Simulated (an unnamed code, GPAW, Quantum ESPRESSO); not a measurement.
# Angle-resolved view of monolayer PbBiIO2, part 8 of 9

How far below the vacuum do the levels of monolayer PbBiIO2 lie, and where along the normal do they sit? Spin–orbit coupling is left out of the bands unless a step names it.

unnamed code, Quantum ESPRESSO 7.5 and GPAW 26.7.0; DFT, LDA, plane-wave PAW, default files, scalar-relativistic (the session's first sound run).

So far. Step 4 (Layer-resolved bands, DOS and potential): The largest force component on a free atom is 0.102 eV/Å. The relaxation held a dispersion term that this run leaves out, so the two needn't agree; the term doesn't enter the levels.

**10. GPAW with atomic orbitals**

This step: DFT, LDA, PAW datasets of GPAW, numerical atomic orbitals (LCAO), scalar-relativistic (GPAW 26.7.0).

An atomic-orbital basis pays off in large cells; this run shows what it costs in accuracy.

run.py

```python
import json
import numpy as np
from ase import Atoms
from ase.parallel import paropen
from gpaw import GPAW, PW, FermiDirac, Mixer, MixerDif, setup_paths

atoms = Atoms(['I', 'Bi', 'O', 'O', 'Pb'],
              cell=[[4.073462, 0.0, 0.0], [0.0, 4.073462, 0.0], [0.0, 0.0, 19.633947]],
              scaled_positions=[[0.5, 0.5, 0.597627], [0.0, 0.0, 0.511233], [0.5, 0.0, 0.451343], [0.0, 0.5, 0.451343], [0.5, 0.5, 0.394911]],
              pbc=(True, True, False))
params = dict(mode='lcao',
              xc='LDA',
              kpts={'size': (6, 6, 1), 'gamma': True},
              occupations=FermiDirac(0.02),
              nbands=-8,
              maxiter=200,
              txt='gs.txt',
              basis='dzp',
              h=0.2,
              mixer=Mixer(0.05, 8, 80),
              poissonsolver={'dipolelayer': 'xy'})
atoms.calc = calc = GPAW(**params)
atoms.get_potential_energy()
ef = calc.get_fermi_level()
nk, ns = len(calc.get_ibz_k_points()), calc.get_number_of_spins()
out = dict(free=atoms.get_potential_energy(force_consistent=True), ef=ef, nel=calc.get_number_of_electrons(), cell=atoms.cell[:], frac=atoms.get_scaled_positions(wrap=False),
           eig=[[calc.get_eigenvalues(k, s) for k in range(nk)] for s in range(ns)], forces=atoms.get_forces(apply_constraint=False))
out['v'] = calc.get_electrostatic_potential().mean(axis=(0, 1))
out['site_potential'] = calc.get_atomic_electrostatic_potentials()
dos = calc.dos(shift_fermi_level=False)
e = ef + np.arange(-30, 12, 0.05)
out['e'], out['dos'] = e - ef, dos.raw_dos(e, width=0.12)
kpts = [[0.5, 0.5, 0.0], [0.475, 0.475, 0.0], [0.45, 0.45, 0.0], [0.425, 0.425, 0.0], ..., [0.5, 0.464286, 0.0]]  # list cut here
bands = calc.fixed_density(kpts=kpts, symmetry='off', txt='bands.txt')
out['band_e'] = [[bands.get_eigenvalues(k, s) for k in range(len(kpts))] for s in range(ns)]
bands.write('bands.gpw', mode='all')
with paropen('out.json', 'w') as f:
    json.dump(out, f, default=lambda a: a.tolist())
```

Started as:

```bash
$ OMP_NUM_THREADS=1 mpirun -n 4 gpaw python run.py > run.log
```

Numbers of over 12 decimals in the logs are rounded to 6 here.

The program printed:

```text
__  _  _
 | _ |_)|_||  |
 |__||  | ||/\| - 26.7.0

units:  Angstrom and eV
cores:  4
OpenMP: True

Versions:

Paths:

Git-hashes:

OMP_NUM_THREADS: 1

Environment variables:
  GPAW_CPUPY:          False
  GPAW_DEBUG:          False
  GPAW_MPI_BACKEND:    cgpaw
  GPAW_MPI_OPTIONS:    None
  GPAW_NO_C_EXTENSION: False
  GPAW_NO_GPU_MPI:     False
  GPAW_TRACE:          False
  GPAW_USE_GPUS:       False

Input parameters:
  mode=LCAO(),
  basis={'default': 'dzp'},
  h=0.2,
  kpts=MonkhorstPack(size=(6, 6, 1), gamma=True),
  maxiter=200,
  mixer=Pulay(name='pulay', nmaxold=8, beta=0.05, weight=80, sigma=0.015, g_ss=None),
  nbands=-8,
  occupations=Occupations(name='fermi-dirac', width=0.02, fixmagmom=False),
  poissonsolver=PoissonSolver(dipolelayer='xy'),
  xc=XC(name='LDA')
    .---------.
   /|         |
  / |         |
 *  |         |
 |  |         |
 |  |         |
 |  |         |
 |  |         |
 |  |         |
 |  |         |
 |  |         |
 |  |  I      |
 |  |         |
 |  |         |
 |  |         |
 Bi |         |
 |  | OPb     |
[...]
|  .---------.
 | /         /
 |/         /
 *---------*

Atoms  # Å, Bohr magnetons
|   | symbol |        x |        y |         z |    initial magnetic moments |
|---|--------|----------|----------|-----------|-----------------------------|
| 0 |      I | 2.036731 | 2.036731 | 11.733777 | ( 0.0000,  0.0000,  0.0000) |
| 1 |     Bi | 0.000000 | 0.000000 | 10.037522 | ( 0.0000,  0.0000,  0.0000) |
| 2 |      O | 2.036731 | 0.000000 |  8.861645 | ( 0.0000,  0.0000,  0.0000) |
| 3 |      O | 0.000000 | 2.036731 |  8.861645 | ( 0.0000,  0.0000,  0.0000) |
| 4 |     Pb | 2.036731 | 2.036731 |  7.753662 | ( 0.0000,  0.0000,  0.0000) |

Unit cell  # Å
| periodic |        x |        y |         z |   lengths |    angles |
|----------|----------|----------|-----------|-----------|-----------|
|      yes | 4.073462 | 0.000000 |  0.000000 |  4.073462 | 90.000000 |
|      yes | 0.000000 | 4.073462 |  0.000000 |  4.073462 | 90.000000 |
|       no | 0.000000 | 0.000000 | 19.633947 | 19.633947 | 90.000000 |

Number of symmetries: 8
Symmetry operations  # r_c * U_cc + t_c -> r_c
|   | kind |            matrix            |
|---|------|------------------------------|
| 0 |  E   |  1, 0, 0,  0, 1, 0,  0, 0, 1 |
| 1 |  σ   |  1, 0, 0,  0,-1, 0,  0, 0, 1 |
| 2 |  σ   |  0, 1, 0,  1, 0, 0,  0, 0, 1 |
| 3 |  C4  |  0, 1, 0, -1, 0, 0,  0, 0, 1 |
| 4 |  C4  |  0,-1, 0,  1, 0, 0,  0, 0, 1 |
| 5 |  σ   |  0,-1, 0, -1, 0, 0,  0, 0, 1 |
| 6 |  σ   | -1, 0, 0,  0, 1, 0,  0, 0, 1 |
| 7 |  C2  | -1, 0, 0,  0,-1, 0,  0, 0, 1 |

BZ-sampling:
  Number of BZ points: 36
  Number of IBZ points: 10

  Monkhorst-Pack size: [6, 6, 1]
  Monkhorst-Pack shift: [0.083333, 0.083333, 0.0]

K-points  # in reciprocal-cell coordinates
|   |                                coordinates |     weight |
|---|--------------------------------------------|------------|
| 0 | (  0.00000000,   0.00000000,   0.00000000) | 0.02777778 |
| 1 | (  0.16666667,   0.00000000,   0.00000000) | 0.11111111 |
| 2 | (  0.16666667,   0.16666667,   0.00000000) | 0.11111111 |
| 3 | (  0.33333333,   0.00000000,   0.00000000) | 0.11111111 |
| 4 | (  0.33333333,   0.16666667,   0.00000000) | 0.22222222 |
| 5 | (  0.33333333,   0.33333333,   0.00000000) | 0.11111111 |
| 6 | (  0.50000000,   0.00000000,   0.00000000) | 0.05555556 |
| 7 | (  0.50000000,   0.16666667,   0.00000000) | 0.11111111 |
| 8 | (  0.50000000,   0.33333333,   0.00000000) | 0.11111111 |
| 9 | (  0.50000000,   0.50000000,   0.00000000) | 0.02777778 |

basis functions: 85
Spin-components: 1 (collinear spins)
Bands:           32
Projectors:      27
Spin-degeneracy: 2
Datatype:        <class 'complex'>

  Storage: CPU
  Wave functions: 435_200 bytes (108_800 per core)

Parallelization:
  kpt:    2
  domain: 2
  band:   1

Density:
  Valence electrons: 48.0
  Components: 1
  Grid points: [ 20  20 100]
  Charge: 0.0  # |e|

Potential:
  Grid points: [ 20  20 100]

species:
  I:
    name:    Iodine
    Z:       53.0
    valence: 7
    core:    46
    charge:  0.0  # [|e|]
    file:    I.LDA.gz
    compensation charges:
      type: gauss
      rc: 0.37  # [Å]
      lmax: 2
    cutoffs:
      filter: 2.06  # [Å]
      core: 2.90  # [Å]
    projectors
    | kind |    occ | energy [eV] | rcut [Å] |
    |------|--------|-------------|----------|
    |   5s |  2.000 |     -17.626 |    1.164 |
    |   5p |  5.000 |      -7.241 |    1.164 |
    |    s |        |       9.585 |    1.164 |
    |    p |        |      19.970 |    1.164 |
    |    d |        |       0.000 |    1.164 |

    LCAO basis set for I:
      Name: dzp
      File: I.dzp.basis.gz
      Number of radial functions: 5
      Number of spherical harmonics: 13
        l=0, rc=5.8750 Bohr: 5s-sz confined orbital
        l=1, rc=7.5156 Bohr: 5p-sz confined orbital
        l=0, rc=3.3125 Bohr: 5s-dz split-valence wave
        l=1, rc=4.3750 Bohr: 5p-dz split-valence wave
        l=2, rc=7.5156 Bohr: d-type Gaussian polarization
      Number of RI-basis functions 0

  Bi:
    name:    Bismuth
    Z:       83.0
    valence: 15
    core:    68
    charge:  0.0  # [|e|]
    file:    Bi.LDA.gz
    compensation charges:
      type: gauss
[...]
l=1, rc=5.3281 Bohr: 6p-dz split-valence wave
        l=2, rc=2.7812 Bohr: 5d-dz split-valence wave
        l=2, rc=8.9531 Bohr: d-type Gaussian polarization
      Number of RI-basis functions 0

  O:
    name:    Oxygen
    Z:       8.0
    valence: 6
    core:    2
    charge:  0.0  # [|e|]
    file:    O.LDA.gz
    compensation charges:
      type: gauss
      rc: 0.21  # [Å]
      lmax: 2
    cutoffs:
      filter: 1.17  # [Å]
      core: 0.83  # [Å]
    projectors
    | kind |    occ | energy [eV] | rcut [Å] |
    |------|--------|-------------|----------|
    |   2s |  2.000 |     -23.752 |    0.688 |
    |   2p |  4.000 |      -9.195 |    0.598 |
    |    s |        |       3.459 |    0.688 |
    |    p |        |      18.016 |    0.598 |
    |    d |        |       0.000 |    0.619 |

    LCAO basis set for O:
      Name: dzp
      File: O.dzp.basis.gz
      Number of radial functions: 5
      Number of spherical harmonics: 13
        l=0, rc=4.3438 Bohr: 2s-sz confined orbital
        l=1, rc=5.3906 Bohr: 2p-sz confined orbital
        l=0, rc=2.2969 Bohr: 2s-dz split-valence wave
        l=1, rc=2.8906 Bohr: 2p-dz split-valence wave
        l=2, rc=5.3906 Bohr: d-type Gaussian polarization
      Number of RI-basis functions 0

  Pb:
    name:    Lead
    Z:       82.0
    valence: 14
    core:    68
    charge:  0.0  # [|e|]
    file:    Pb.LDA.gz
    compensation charges:
      type: gauss
      rc: 0.38  # [Å]
      lmax: 2
    cutoffs:
      filter: 2.36  # [Å]
      core: 2.43  # [Å]
    projectors
    | kind |    occ | energy [eV] | rcut [Å] |
    |------|--------|-------------|----------|
    |   6s |  2.000 |     -12.249 |    1.259 |
    |   6p |  2.000 |      -3.713 |    1.275 |
    |   5d | 10.000 |     -21.326 |    1.217 |
    |    s |        |      14.962 |    1.259 |
    |    p |        |      23.498 |    1.275 |
    |    d |        |       5.885 |    1.217 |

    LCAO basis set for Pb:
      Name: dzp
      File: Pb.dzp.basis.gz
      Number of radial functions: 7
      Number of spherical harmonics: 23
        l=0, rc=6.8438 Bohr: 6s-sz confined orbital
        l=1, rc=9.8125 Bohr: 6p-sz confined orbital
        l=2, rc=4.5156 Bohr: 5d-sz confined orbital
        l=0, rc=3.9062 Bohr: 6s-dz split-valence wave
        l=1, rc=5.8750 Bohr: 6p-dz split-valence wave
        l=2, rc=2.7969 Bohr: 5d-dz split-valence wave
        l=2, rc=9.8125 Bohr: d-type Gaussian polarization
      Number of RI-basis functions 0

Reference energy: -1348948.582671  # eV

eigensolver:
  <gpaw.new.lcao.eigensolver.LCAOEigensolver object at 0x6f7b1882060>
density mixing:
  Pulay-Mixer
  Linear mixing parameters: 0.05
  Old densities: 8
  Fourier metric: weight=80, sigma=0.015

occupation numbers:
  Fermi-Dirac:
    width: 0.0200  # eV

FastPoissonSolver using
    Stencil: 6*3+1=19 point O(h^6) finite-difference Laplacian
    FFT axes: [np.int64(0), np.int64(1)]
    FST axes: [np.int64(2)]

Dipole correction along z-axis
xc functional:
  name: None
interpolation: tri-quintic # 5. degree polynomial

convergence criteria:
- Maximum [total energy] change in last 3 cyles: 0.0005 eV / valence electron
- Maximum integral of absolute [dens]ity change: 0.0001 electrons / valence electron
- Maximum integral of absolute [eigenst]ate change: 4e-08 eV^2 / valence electron
maximum number of iterations: 200

SCF iterations
|iter     |      energy | eigst |  dens |
|---------|-------------|-------|-------|
|iter:   1|  -27.461342 |      c|       |
|iter:   2|  -26.845811 |      c| -1.15 |
|iter:   3|  -25.766781 |      c| -1.20 |
|iter:   4|  -25.799885 |      c| -1.45 |
|iter:   5|  -25.727564 |      c| -1.49 |
|iter:   6|  -25.571226 |      c| -1.54 |
|iter:   7|  -25.624816 |      c| -2.17 |
|iter:   8|  -25.558340 |      c| -1.87 |
|iter:   9|  -25.557776 |      c| -2.80 |
|iter:  10|  -25.557675c|      c| -2.65 |
|iter:  11|  -25.556771c|      c| -2.81 |
|iter:  12|  -25.556723c|      c| -3.36 |
|iter:  13|  -25.556703c|      c| -3.57 |
|iter:  14|  -25.556704c|      c| -4.26c|

Converged in 14 steps
Energy contributions relative to reference atoms: (reference = -1348948.582671)

Energy contributions:
  Kinetic:          35.128540
  Coulomb:         -33.334841
  Zero:              0.680740
  External:          0.000000
  Xc:              -28.031143
  Entropy:          -0.000000
  Spinorbit:         0.000000
  ----------------------------
  Free energy:     -25.556704
  Extrapolated:    -25.556704

dipole moment: (-27.469436, -27.469436, -0.197468)  # |e|*Ang

Fermi level: -4.629
Eigenvalues  # (at kpt = [0.000, 0.000, 0.000])
| band index |      eig [eV] | occ [0-2] |
|------------|---------------|-----------|
|          0 |       -27.969 |     2.000 |
|        ... |               |           |
|         16 |       -10.262 |     2.000 |
|         17 |        -7.543 |     2.000 |
|         18 |        -7.543 |     2.000 |
|         19 |        -7.359 |     2.000 |
|         20 |        -6.674 |     2.000 |
|         21 |        -6.046 |     2.000 |
|         22 |        -6.046 |     2.000 |
|         23 |        -6.016 |     2.000 |
|         24 |        -3.912 |     0.000 |
|         25 |        -3.276 |     0.000 |
|         26 |        -0.772 |     0.000 |
|         27 |        -0.772 |     0.000 |
|         28 |         1.168 |     0.000 |
|         29 |         1.168 |     0.000 |
|         30 |         3.050 |     0.000 |
|         31 |         5.352 |     0.000 |

Gap: 1.599 eV
Transition (v -> c):
  (s=0, k=6, n=23, [0.50, 0.00, 0.00]) -> (s=0, k=0, n=24, [0.00, 0.00, 0.00])
Direct/indirect transitions are different
Direct gap: 2.104 eV
Transition at: (s=0, k=0, n=23, [0.00, 0.00, 0.00])
vacuum-level: 0.000  # V
Workfunctions: 5.705, 3.552 eV (top, bottom)

Forces  # eV/Ang
|       x |       y |        z |
|---------|---------|----------|
| 0.00000 | 0.00000 |  0.11339 |  # I    0
| 0.00000 | 0.00000 |  0.27556 |  # Bi   1
| 0.00000 | 0.00000 | -0.12856 |  # O    2
| 0.00000 | 0.00000 | -0.12856 |  # O    3
| 0.00000 | 0.00000 | -0.32787 |  # Pb   4

```

Hardware: 4 MPI ranks of Intel Xeon Platinum 8375C at 2.90GHz (Ice Lake), shared host.

This step gave:

```yaml
free_energy: -25.56 eV
fermi_energy: -4.629 eV
gap_on_the_k_mesh: 1.599 eV
ionisation_potential_upper_face: 6.587 eV
upper_vacuum_level_less_the_lowest_empty_level_kohn_sham_affinity: 4.988 eV
ionisation_potential_lower_face: 4.434 eV
```

A(k,E), total over k along the path and E. Zero: valence-band maximum.

Ten even steps from '0' (0.04 eV⁻¹) to '9' (3.74 eV⁻¹), each cell a mean:
```
666666674211111221000113565566
322346643345555445446665322223
222345433321112345998765554222
112311132100000125433322113311
554211124310001353222223222455
111122222443234410000000111111
000000000023332000000000000000
000000000001210000000000000000
000000000000000000000000000000
000000111111111112233321000000
333223556777877788777676533333
444689876666666544444556765444
899986665554444332221112468998
776421112478888752211111367677
112343346421112367644457854321
333335531000000012455563111233
322333331000000001368843221223
554311113332222345532234344555
001222333345554321100001222100
000000000001110000000000000000
000000000122322100000000000000
000000012210001222100000000000
```
Columns: k along the path (Å⁻¹) from 0 to 2.63; rows upwards: E (eV) from -6.82 to 5.47.

(Part 8 of 9 ends here.)

[Logs are printed without paths, hosts, clocks, repeated set-up lines and the standing remarks that a program may print on its own settings, such as how far it seeks lower states.]

[Hosts, paths, dates, database ids (printed as entryN), source tags and the programs' standing remarks are cut or masked in the printed files.]

[Maps of the electrostatic potential energy from the unnamed code leave out the sawtooth potential of an applied field or a dipole correction, so their vacuum need not be flat; work functions include it.]
